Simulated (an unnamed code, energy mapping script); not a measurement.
**NiO2: energy mapping under B3LYP**

Wanted: the magnetic order of NiO2, its couplings and an estimate of its ordering temperature, by B3LYP.

Calculated with the unnamed code; B3LYP; plane waves, collinear spin, no spin–orbit coupling.

In doubt: the hybrid run may have settled on a false gap or state, so the values of those runs are not to be relied on.

## Step 1: The starting structure

It takes space group C2/m (No. 12, monoclinic). Conventional cell: a = 4.875 Å, b = 2.814 Å, c = 4.802 Å, α = 90.00°, β = 109.55°, γ = 90.00°. Nearest to Ni lie 6 O at 1.92 to 1.95 Å. Nearest to O lie 3 Ni at 1.92 to 1.95 Å. Farther neighbours and most contacts between anions are not listed.

A hybrid functional removes part of the self-interaction of all shells with no element-specific parameter, at many times the cost.

## Step 2: Parallel start in cell A (6 atoms)

Each cell gets its own parallel run on the same mesh, so that most of the mesh error cancels in the differences.

The input, input.yaml:

```yaml
crystal:
  lattice:
    - [0.0, -2.8141, 0.0]
    - [0.83037772, 1.40705, 4.525305737]
    - [-4.8754, 0.0, 0.0]
  atoms:
    - { symbol: Ni, position: [0.5, 0.0, 0.5], spin: 2.0 }
    - { symbol: Ni, position: [0.0, 0.0, 0.0], spin: 2.0 }
    - { symbol: O, position: [0.6155, 0.231, 0.8775] }
    - { symbol: O, position: [0.1155, 0.231, 0.3775] }
    - { symbol: O, position: [0.8845, 0.769, 0.6225] }
    - { symbol: O, position: [0.3845, 0.769, 0.1225] }
magnetization:
  spin_polarized: true
kpoints:
  mp_grid: { grid: [6, 6, 4] }
hamiltonian:
  xc: b3lyp
scf:
  occupations: { method: fermi_dirac, width: 0.05 }
output:
  eigenvalues: true
```

Launch:

```console
dft run input.yaml --threads 4 --pin off --max-ram 8192MiB --backend cpu --events-out ev --progress --plain --runs-dir out
```

Numbers of over 12 decimals in the logs are rounded to 6 here.

The log of the run:

```text
Engine: dft, aarch64-unknown-linux-gnu
Pseudopotentials: kind: paw
Pseudopotential: Ni, paw, valence charge 18, recommended cutoff 420 eV (normal), Ni.paw
Pseudopotential: O, paw, valence charge 6, recommended cutoff 420 eV (normal), O.paw
Functional definition: B3LYP
  parameter a0 = 0.2
  parameter ax = 0.72
  parameter ac = 0.81
  exchange = (1 - a0 - ax)*slater_x + ax*b88_x + a0*exact_x
  correlation = (1 - ac)*vwn_rpa_c + ac*lyp_c
Crystal: 6 atoms, lattice volume = 62.087 Å³
Basis set: ecut = 420 eV, 1219 PW (Γ), exchange–correlation on 40×72×72 points (8 copies of the dense FFT grid, shifted against one another)
Bands: 39, of which v1, the nominal top of the filled ones, is band 30 counted from 1 (29 counted from 0)
Symmetry: 8 space group operations
Space group: C2/m (ITA 12), of the structure as read, at distance tolerance 4.0e-5 Å
Magnetic group: BNS 12.58 (UNI 65), of the structure as read, at distance tolerance 4.0e-5 Å
k-points: 47 of 144
Non-local potential: Ni, projectors of the file, l = 0: 3, l = 1: 2, l = 2: 3, l = 3: 1
Non-local potential: O, projectors of the file, l = 0: 2, l = 1: 2, l = 2: 1
PAW form: soft (Blöchl's): semilocal exchange-correlation on the pseudo side does not see the compensation charge
PAW frozen core: Ni, regenerated for the run's functional, and the local potential with it (the file was generated under x = pbe(κ = 0.804, μ = 0.219515), c = pbe(β = 0.066725))
PAW frozen core: O, regenerated for the run's functional, and the local potential with it (the file was generated under x = pbe(κ = 0.804, μ = 0.219515), c = pbe(β = 0.066725))
PAW one-centre angular grid: Ni, 590 points (default); XC on 64 Gauss nodes
PAW one-centre angular grid: O, 110 points (default); XC on 64 Gauss nodes
Initial density: superposition of atomic densities (chi_scale 0.1, normalization cell, long waves kept (reshape's long-wave potential 0.20 eV rms))
Starting moments: Σ|m| = 4 μB on 2 of 6 sites
Initial wavefunctions: pseudopotential atomic-orbital guess
Functional: x = 0.1 slater + 0.9 b88, c = 0.19 vwn_rpa + 0.81 lyp, warm-up for x = 0.08 slater + 0.72 b88 + 0.2 exact, c = 0.19 vwn_rpa + 0.81 lyp
SCF iter   1: F=—  HF=-13974.052540 eV  |F-HF|=—  |Δ(HF+E_count)|=         —  Δρ=3.38e-1 (↑8.50e-2 ↓3.38e-1)  dr2=8.48e1  dr2_m=1.22e1  M=0.314 μB ∫|m|=0.541 μB  β_m=0.30  ethr=1.00e-1  ⟨swp⟩=6.0  Hψ=10181  notcnv=0
preconditioner: auto → Kerker (q_TF=auto, 2.713 Å⁻¹)  [metal: Δε(μ)=0.013 eV  Ē_g=14.081 eV  σ=0.050 eV  W_gap=0.07  n_scr=18 (ndim 8)  ℏωp=31.3 eV  f_vac=0.065  D(μ)=3.15/eV (n_scr^D=28)]
spin=Collinear: Kerker preconditioning applied to the charge; magnetization (m = ρ↑ − ρ↓) channel mixes plain (no charge-response kernel on spin).
SCF iter   2: F=—  HF=-13966.247882 eV  |F-HF|=—  |Δ(HF+E_count)|=    7.80e0  Δρ=1.82e-1 (↑1.82e-1 ↓7.68e-2)  dr2=9.88e0  dr2_m=5.55e0  M=0.033 μB ∫|m|=0.990 μB  β_m=0.30  ethr=1.00e-1  ⟨swp⟩=3.1  Hψ=8287  notcnv=0  defer=6
SCF iter   3: F=—  HF=-13965.112163 eV  |F-HF|=—  |Δ(HF+E_count)|=    1.14e0  Δρ=9.06e-2 (↑6.63e-2 ↓9.06e-2)  dr2=2.77e0  dr2_m=2.98e0  M=0.004 μB ∫|m|=0.882 μB  β_m=0.30  ethr=1.65e-2  ⟨swp⟩=3.5  Hψ=8116  notcnv=0  defer=30
SCF iter   4: F=—  HF=-13965.367127 eV  |F-HF|=—  |Δ(HF+E_count)|=   2.55e-1  Δρ=9.75e-2 (↑9.75e-2 ↓2.99e-2)  dr2=4.65e0  dr2_m=1.66e0  M=0.002 μB ∫|m|=0.752 μB  β_m=0.30  ethr=4.61e-3  ⟨swp⟩=4.9  Hψ=9684  notcnv=0  defer=34
SCF iter   5: F=—  HF=-13965.000406 eV  |F-HF|=—  |Δ(HF+E_count)|=   3.67e-1  Δρ=4.93e-2 (↑4.93e-2 ↓3.22e-2)  dr2=3.03e-1  dr2_m=9.08e-1  M=0.001 μB ∫|m|=0.670 μB  β_m=0.30  ethr=4.61e-3  ⟨swp⟩=2.1  Hψ=7342  notcnv=0  defer=8
SCF iter   6: F=—  HF=-13965.027201 eV  |F-HF|=—  |Δ(HF+E_count)|=   2.68e-2  Δρ=4.13e-2 (↑2.35e-2 ↓4.13e-2)  dr2=4.72e-1  dr2_m=5.37e-1  M=0.000 μB ∫|m|=0.559 μB  β_m=0.30  ethr=5.05e-4  ⟨swp⟩=4.3  Hψ=9967  notcnv=0  defer=20
SCF iter   7: F=—  HF=-13965.055323 eV  |F-HF|=—  |Δ(HF+E_count)|=   2.81e-2  Δρ=3.84e-2 (↑1.27e-2 ↓3.84e-2)  dr2=5.85e-1  dr2_m=3.17e-1  M=0.000 μB ∫|m|=0.479 μB  β_m=0.30  ethr=5.05e-4  ⟨swp⟩=2.0  Hψ=7335  notcnv=0
Mixer restart at iter 7: flushing history
spin-set hold released at iteration 7 (site moments contracting): the magnetisation degrees of freedom join the quasi-Newton model from the next iteration; the mixer history was flushed
iter 8 solved again at ethr=3.15e-5 eV; its pass at ethr=5.05e-4 eV (dr2=1.89e-2 eV) is discarded
SCF iter   8: F=—  HF=-13965.046941 eV  |F-HF|=—  |Δ(HF+E_count)|=   8.38e-3  Δρ=2.22e-2 (↑2.22e-2 ↓1.56e-2)  dr2=1.96e-2  dr2_m=1.99e-1  M=0.000 μB ∫|m|=0.404 μB  β_m=0.41  ethr=3.15e-5  ⟨swp⟩=3.3  Hψ=14797  notcnv=0  defer=31
[...]
SCF 1 converged in 17 iterations: F = -13965.062840 eV  dr2 = 1.21e-8
  greatest PAW one-centre occupation: 1.000 electrons in one spin orbital (limit 2), on the Ni atom at site 1 (counted from 0), in its partial waves of l = 1
the exchange loop starts from a state that holds at most 0.1 of the starting moments in size: the semilocal warm-up ended with an absolute magnetisation of 3.3e-5 μB, where they sum to 4 μB in size (2 sites). The loop is not seeded from them.
Initial density: handed on by an earlier stage of this run
Starting moments: Σ|m| = 4 μB on 2 of 6 sites; this step starts from the density that it was given
[...]
Frozen-core exchange: fock
SCF iter   1: F=—  HF=-13962.426316 eV  |F-HF|=—  |Δ(HF+E_count)|=         —  Δρ=1.63e-4 (↑1.63e-4 ↓1.62e-4)  dr2=5.41e-5  dr2_m=1.21e-9  M=0.000 μB ∫|m|=0.000 μB  β_m=0.30  ethr=3.00e-6  ⟨swp⟩=4.9  Hψ=8183  notcnv=0
preconditioner: auto → none  [insulator: Δε(μ)=2.542 eV  Ē_g=15.851 eV  σ=0.050 eV  W_gap=1.00  n_scr=18 (ndim 8)  ℏωp=31.3 eV  f_vac=0.144  D(μ)=0.00/eV (n_scr^D=0)]
SCF iter   2: F=—  HF=-13962.426321 eV  |F-HF|=—  |Δ(HF+E_count)|=   5.02e-6  Δρ=1.19e-4 (↑1.19e-4 ↓1.19e-4)  dr2=2.79e-5  dr2_m=1.31e-9  M=0.000 μB ∫|m|=0.000 μB  β_m=0.24  ethr=8.51e-8  ⟨swp⟩=3.7  Hψ=8298  notcnv=0  defer=2
iter 3 solved again at ethr=2.69e-9 eV; its pass at ethr=3.94e-8 eV (dr2=1.61e-6 eV) is discarded
SCF iter   3: F=—  HF=-13962.426321 eV  |F-HF|=—  |Δ(HF+E_count)|=   3.48e-7  Δρ=4.68e-5 (↑4.68e-5 ↓4.61e-5)  dr2=1.65e-6  dr2_m=1.24e-9  M=0.000 μB ∫|m|=0.000 μB  β_m=0.49  ethr=2.69e-9  ⟨swp⟩=3.9  Hψ=13801  notcnv=0  defer=36
eigensolver tolerance schedule: the retry pair's looser diagonalisation over-reported the residual by 0.12 of it (diagonalisation noise at 0.13 of the residual, at the tolerance the schedule requests for it); recorded, not acted on — ethr = c·dr2/N_el stays at c = 1.0e-1
SCF iter   4: F=—  HF=-13962.426321 eV  |F-HF|=—  |Δ(HF+E_count)|=   1.88e-7  Δρ=5.30e-5 (↑5.30e-5 ↓5.26e-5)  dr2=5.04e-6  dr2_m=6.01e-10  M=0.000 μB ∫|m|=0.000 μB  β_m=0.53  ethr=2.40e-9  ⟨swp⟩=4.1  Hψ=9723  notcnv=0  defer=4
SCF iter   5: F=-13962.426320 eV  HF=-13962.426320 eV  |F-HF|=1.57e-8  |Δ(HF+E_count)|=   7.50e-7  Δρ=4.41e-6 (↑3.41e-6 ↓4.41e-6)  dr2=3.59e-8  dr2_m=2.86e-10  M=0.000 μB ∫|m|=0.000 μB  ethr=2.40e-9  ⟨swp⟩=3.1  Hψ=7548  notcnv=0  defer=4
SCF 3 converged in 5 iterations: F = -13962.426320 eV  dr2 = 3.59e-8
hybrid outer 2: dexx = +6.093e-6 eV, tail = 3.26e-7 eV, Δε = 6.33e-3 eV (about 2.60e-4 eV left of the loop's levels)
Frozen-core exchange: fock
SCF iter   1: F=—  HF=-13962.426320 eV  |F-HF|=—  |Δ(HF+E_count)|=         —  Δρ=8.78e-6 (↑8.35e-6 ↓8.78e-6)  dr2=1.32e-7  dr2_m=4.27e-10  M=0.000 μB ∫|m|=0.000 μB  β_m=0.30  ethr=2.71e-9  ⟨swp⟩=6.8  Hψ=8962  notcnv=0
preconditioner: auto → none  [insulator: Δε(μ)=2.540 eV  Ē_g=15.850 eV  σ=0.050 eV  W_gap=1.00  n_scr=18 (ndim 8)  ℏωp=31.3 eV  f_vac=0.144  D(μ)=0.00/eV (n_scr^D=0)]
SCF iter   2: F=-13962.426320 eV  HF=-13962.426320 eV  |F-HF|=2.32e-8  |Δ(HF+E_count)|=  3.27e-11  Δρ=5.81e-6 (↑4.91e-6 ↓5.81e-6)  dr2=1.98e-8  dr2_m=3.19e-10  M=0.000 μB ∫|m|=0.000 μB  ethr=1.89e-10  ⟨swp⟩=3.3  Hψ=7492  notcnv=0  defer=17
SCF 4 converged in 2 iterations: F = -13962.426320 eV  dr2 = 1.98e-8
hybrid outer 3: dexx = +2.776e-8 eV, tail = 7.99e-8 eV, magnetization decayed to 0.8761 of itself (not accepted), Δε = 3.87e-4 eV (about 2.80e-4 eV left of the loop's levels)
Frozen-core exchange: fock
SCF iter   1: F=—  HF=-13962.426320 eV  |F-HF|=—  |Δ(HF+E_count)|=         —  Δρ=7.88e-6 (↑6.96e-6 ↓7.88e-6)  dr2=5.74e-8  dr2_m=3.96e-10  M=0.000 μB ∫|m|=0.000 μB  β_m=0.30  ethr=1.67e-9  ⟨swp⟩=5.5  Hψ=7778  notcnv=0
preconditioner: auto → none  [insulator: Δε(μ)=2.539 eV  Ē_g=15.850 eV  σ=0.050 eV  W_gap=1.00  n_scr=18 (ndim 8)  ℏωp=31.3 eV  f_vac=0.144  D(μ)=0.00/eV (n_scr^D=0)]
SCF iter   2: F=-13962.426320 eV  HF=-13962.426320 eV  |F-HF|=6.32e-8  |Δ(HF+E_count)|=   8.55e-9  Δρ=6.84e-6 (↑6.69e-6 ↓6.84e-6)  dr2=7.64e-8  dr2_m=2.62e-10  M=0.000 μB ∫|m|=0.000 μB  ethr=9.39e-11  ⟨swp⟩=3.2  Hψ=7674  notcnv=0  defer=10
SCF 5 converged in 2 iterations: F = -13962.426320 eV  dr2 = 7.64e-8
hybrid outer 4: dexx = +5.571e-9 eV, tail = 1.87e-7 eV, Δε = 3.09e-4 eV (about 4.48e-4 eV left of the loop's levels)
WARN: the starting moments were not kept: the SCF closed with an absolute magnetisation of 3.2e-5 μB, where they sum to 4 μB in size (2 sites). That is at most 0.1 of that sum. Measured as dr2_m measures the in/out step, that magnetisation stands 4.6e-10 eV from none, at or under the dr2_threshold of 1.0e-7 eV: it is no larger than a step whose dr2_m would equal this threshold. The system may hold no moment; this SCF [...]
this state was not tested for a lower state beside it, because the functional holds exact exchange (a hybrid, or Hartree-Fock), whose exchange loop this test does not read (fock_operator); the stability check (scf.self_checks: high) cannot read this state: a pseudopotential is PAW: the check reads norm-conserving sets alone
hybrid SCF converged: 4 outer / 15 inner (+17 warm-up), last move |dexx| = 5.57e-9 eV, tail = 1.87e-7 eV
Magnetization: 0.0000 μB (30.0000 up, 30.0000 down)
Absolute magnetization: 0.0000 μB (∫|ρ↑−ρ↓|, with the PAW one-centre terms)
Spin contamination: 0.0000 ħ² per cell (⟨S²⟩ above its minimum at these occupations)
Per-site moments (μB) at R_I (Å): [(4.695702130309662e-6, 0.792939), (4.695702130309661e-6, 0.792939), (-2.3451250380316034e-6, 0.792939), (-2.3451250380316034e-6, 0.792939), (-2.345125038028144e-6, 0.792939), (-2.345125038028144e-6, 0.792939)]
Free energy (F): -13962.426320 eV
Frozen-core exchange: fock
Harris-Foulkes:  -13962.426320 eV  (|F-HF|=6.32e-8)
Internal energy: -13962.426320 eV  (E = F + TS)
E sigma→0 (E₀):  -13962.426320 eV
Fermi energy:    7.255117 eV
--- Per-component energies (eV) ---
  E_band       = -1152.033062
  E_kinetic    = 1240.918151
  E_local      = -11387.848436  (includes V_loc(G=0)·N_el)
  E_nonlocal   = 1437.469091
  E_hartree    = 4728.353628
  E_xc         = -376.166102
  E_vxc        = -478.858699  (∫ρ·V_xc dr)
  E_exx        = -231.836755  (= α·E_x^exact, valence–valence)
  E_paw        = -3741.858197  (= ΣΔE_a)
  E_vpaw       = -956.782654  (= ΣTr[D̂ρ^β])
  E_aug_tail   = 0.010003  (compensation charges beyond the density's cutoff)
  E_ewald      = -5631.140033
  E_core_change = -0.327670  (= ΣΔE_core)
  E_smearing   = -0.000000  (= −TS)
  E_closure    = -0.000000  (closes the sum)
  Σ components = -13962.426320   (vs F -13962.426320, Δ=1.82e-12)
--- Band table (eV; the first three rows and the last of 94) ---
  k-point 0 ↑: bands = [... 26 lower, 4.3398, 5.5497, 5.6321, 5.9534, 9.0610, 9.6244, 9.6830, 9.7889, ... 5 higher]
  k-point 1 ↑: bands = [... 26 lower, 4.9009, 5.2476, 5.5158, 5.9712, 8.9299, 9.2243, 9.6609, 9.7251, ... 5 higher]
  k-point 2 ↑: bands = [... 26 lower, 5.2424, 5.2424, 5.5569, 5.5569, 8.8023, 8.8023, 9.6496, 9.6496, ... 5 higher]
  k-point 46 ↓: bands = [... 26 lower, 4.2353, 4.2997, 4.7247, 4.8918, 9.2068, 9.2102, 9.4027, 9.6348, ... 5 higher]
```

It took 69 s on 4 threads of Arm Neoverse V2, shared host; peak memory 2.5 GiB; 4.2 min of CPU time.

No atom keeps a moment above 0.05 μB.

The run ends non-magnetic, not as typed: a moment turned or collapsed in the SCF or in the program's search for a lower state.

## Step 3: Run 2 (parallel; cell B, 6 atoms)

The parallel order again, as the reference for this cell.

This run holds the same structure in another cell (α 99.9 → 70.1°, γ 107.0 → 89.8°).

input.yaml, the sections that differ from step 2:

```yaml
crystal:
  lattice:
    - [-2.4377, 1.40705, 0.0]
    - [-0.83037772, -1.40705, -4.525305737]
    - [-2.4377, -4.22115, 0.0]
  atoms:
    - { symbol: Ni, position: [0.5, 0.0, 0.5], spin: 2.0 }
    - { symbol: Ni, position: [0.0, 0.0, 0.0], spin: 2.0 }
    - { symbol: O, position: [0.5085, 0.769, 0.2465] }
    - { symbol: O, position: [0.0085, 0.769, 0.7465] }
    - { symbol: O, position: [0.4915, 0.231, 0.7535] }
    - { symbol: O, position: [0.9915, 0.231, 0.2535] }
kpoints:
  mp_grid: { grid: [6, 4, 4] }
# magnetization, hamiltonian, scf, output: as in step 2
```

The log of the run:

```text
[...]
Crystal: 6 atoms, lattice volume = 62.087 Å³
Basis set: ecut = 420 eV, 1217 PW (Γ), exchange–correlation on 40×72×72 points (8 copies of the dense FFT grid, shifted against one another)
Bands: 39, of which v1, the nominal top of the filled ones, is band 30 counted from 1 (29 counted from 0)
Symmetry: 4 space group operations
[...]
k-points: 52 of 96
[...]
Starting moments: Σ|m| = 4 μB on 2 of 6 sites
[...]
SCF iter   1: F=—  HF=-13974.052415 eV  |F-HF|=—  |Δ(HF+E_count)|=         —  Δρ=3.38e-1 (↑8.56e-2 ↓3.38e-1)  dr2=8.48e1  dr2_m=1.22e1  M=0.268 μB ∫|m|=0.559 μB  β_m=0.30  ethr=1.00e-1  ⟨swp⟩=6.1  Hψ=11255  notcnv=0
[...]
SCF iter  16: F=-13965.062419 eV  HF=-13965.062419 eV  |F-HF|=1.76e-8  |Δ(HF+E_count)|=   2.00e-9  Δρ=3.75e-6 (↑3.75e-6 ↓3.21e-6)  dr2=1.90e-8  dr2_m=1.15e-9  M=-0.000 μB ∫|m|=0.000 μB  ethr=2.32e-10  ⟨swp⟩=2.0  Hψ=7182  notcnv=0
SCF 1 converged in 16 iterations: F = -13965.062419 eV  dr2 = 1.90e-8
[...]
Frozen-core exchange: fock
[...]
SCF 2 stopped early in 6 iterations: F = -13962.425895 eV  dr2 = 1.14e-5
hybrid outer 1: dexx = +1.190e-1 eV, tail = 2.78e-4 eV
Frozen-core exchange: fock
[...]
SCF 3 converged in 5 iterations: F = -13962.426163 eV  dr2 = 1.66e-8
[...]
Frozen-core exchange: fock
[...]
SCF 4 converged in 2 iterations: F = -13962.426163 eV  dr2 = 7.98e-8
[...]
Frozen-core exchange: fock
[...]
SCF 5 converged in 3 iterations: F = -13962.426163 eV  dr2 = 2.58e-8
hybrid outer 4: dexx = +8.021e-9 eV, tail = 7.81e-8 eV, first dr2_mag = 7.00e-9 eV (risen), Δε = 3.38e-4 eV (about 3.12e-4 eV left of the loop's levels)
[...]
Magnetization: 0.0000 μB (30.0000 up, 30.0000 down)
Absolute magnetization: 0.0004 μB (∫|ρ↑−ρ↓|, with the PAW one-centre terms)
[...]
Per-site moments (μB) at R_I (Å): [(8.753532885824116e-5, 0.792939), (8.753532885824116e-5, 0.792939), (-4.336608480133e-5, 0.792939), (-4.3366084801330005e-5, 0.792939), (-4.33660848012612e-5, 0.792939), (-4.336608480126121e-5, 0.792939)]
Free energy (F): -13962.426163 eV
Frozen-core exchange: fock
[...]
Internal energy: -13962.426163 eV  (E = F + TS)
E sigma→0 (E₀):  -13962.426163 eV
Fermi energy:    7.267753 eV
[...]
--- Band table (eV; the first three rows and the last of 104) ---
  k-point 0 ↑: bands = [... 26 lower, 4.5824, 5.5504, 5.6318, 5.9535, 9.5928, 9.6238, 9.7403, 9.7894, ... 5 higher]
  k-point 1 ↑: bands = [... 26 lower, 4.7048, 5.1131, 5.5942, 5.9386, 9.3700, 9.4416, 9.6123, 9.6677, ... 5 higher]
  k-point 2 ↑: bands = [... 26 lower, 5.2826, 5.2826, 5.3815, 5.3815, 9.1752, 9.1752, 9.5594, 9.5594, ... 5 higher]
  k-point 51 ↓: bands = [... 26 lower, 3.9619, 3.9827, 4.5824, 4.6177, 9.5449, 9.5930, 9.7402, 9.8613, ... 5 higher]
```

It took 71 s on 4 threads; peak memory 2.2 GiB; 4.3 min of CPU time.

No atom keeps a moment above 0.05 μB.

The run ends non-magnetic, not as typed: a moment turned or collapsed in the SCF or in the program's search for a lower state.

## Step 4: The fit

Each energy difference is a sum of couplings weighted by the pairs that the order reverses. A few near shells are fitted to the differences by least squares. Energies are those extrapolated to zero occupation width, not the free energies F.

Energies from the parallel order of the same cell:

```csv
order,atoms,energy (meV a magnetic atom),moments (μB),moments kept as typed
parallel in cell A (typed; ended non-magnetic),6,-,0.00,no
parallel in cell B (typed; ended non-magnetic),6,-,0.00,no
```

No pair of orders in one cell converged with its signs kept, so no coupling can be fitted.

## Step 5: Summary of results

| Item | Value |
| --- | --- |
| couplings | not obtained |

Only parallel starts were run, since none kept its moments as typed; they end non-magnetic.

[Logs and program files are shortened in this print: banners, set-up blocks, solver, clock and traceback lines can be left out without a mark of their own.]

[Logs are printed without paths, hosts, clocks, repeated set-up lines and the standing remarks that a program may print on its own settings, such as how far it seeks lower states.]

[Hosts, paths, dates, database ids (printed as entryN), source tags and the programs' standing remarks are cut or masked in the printed files.]

[Where a cell is said to come from a database of computed structures, the database is the Materials Project.]
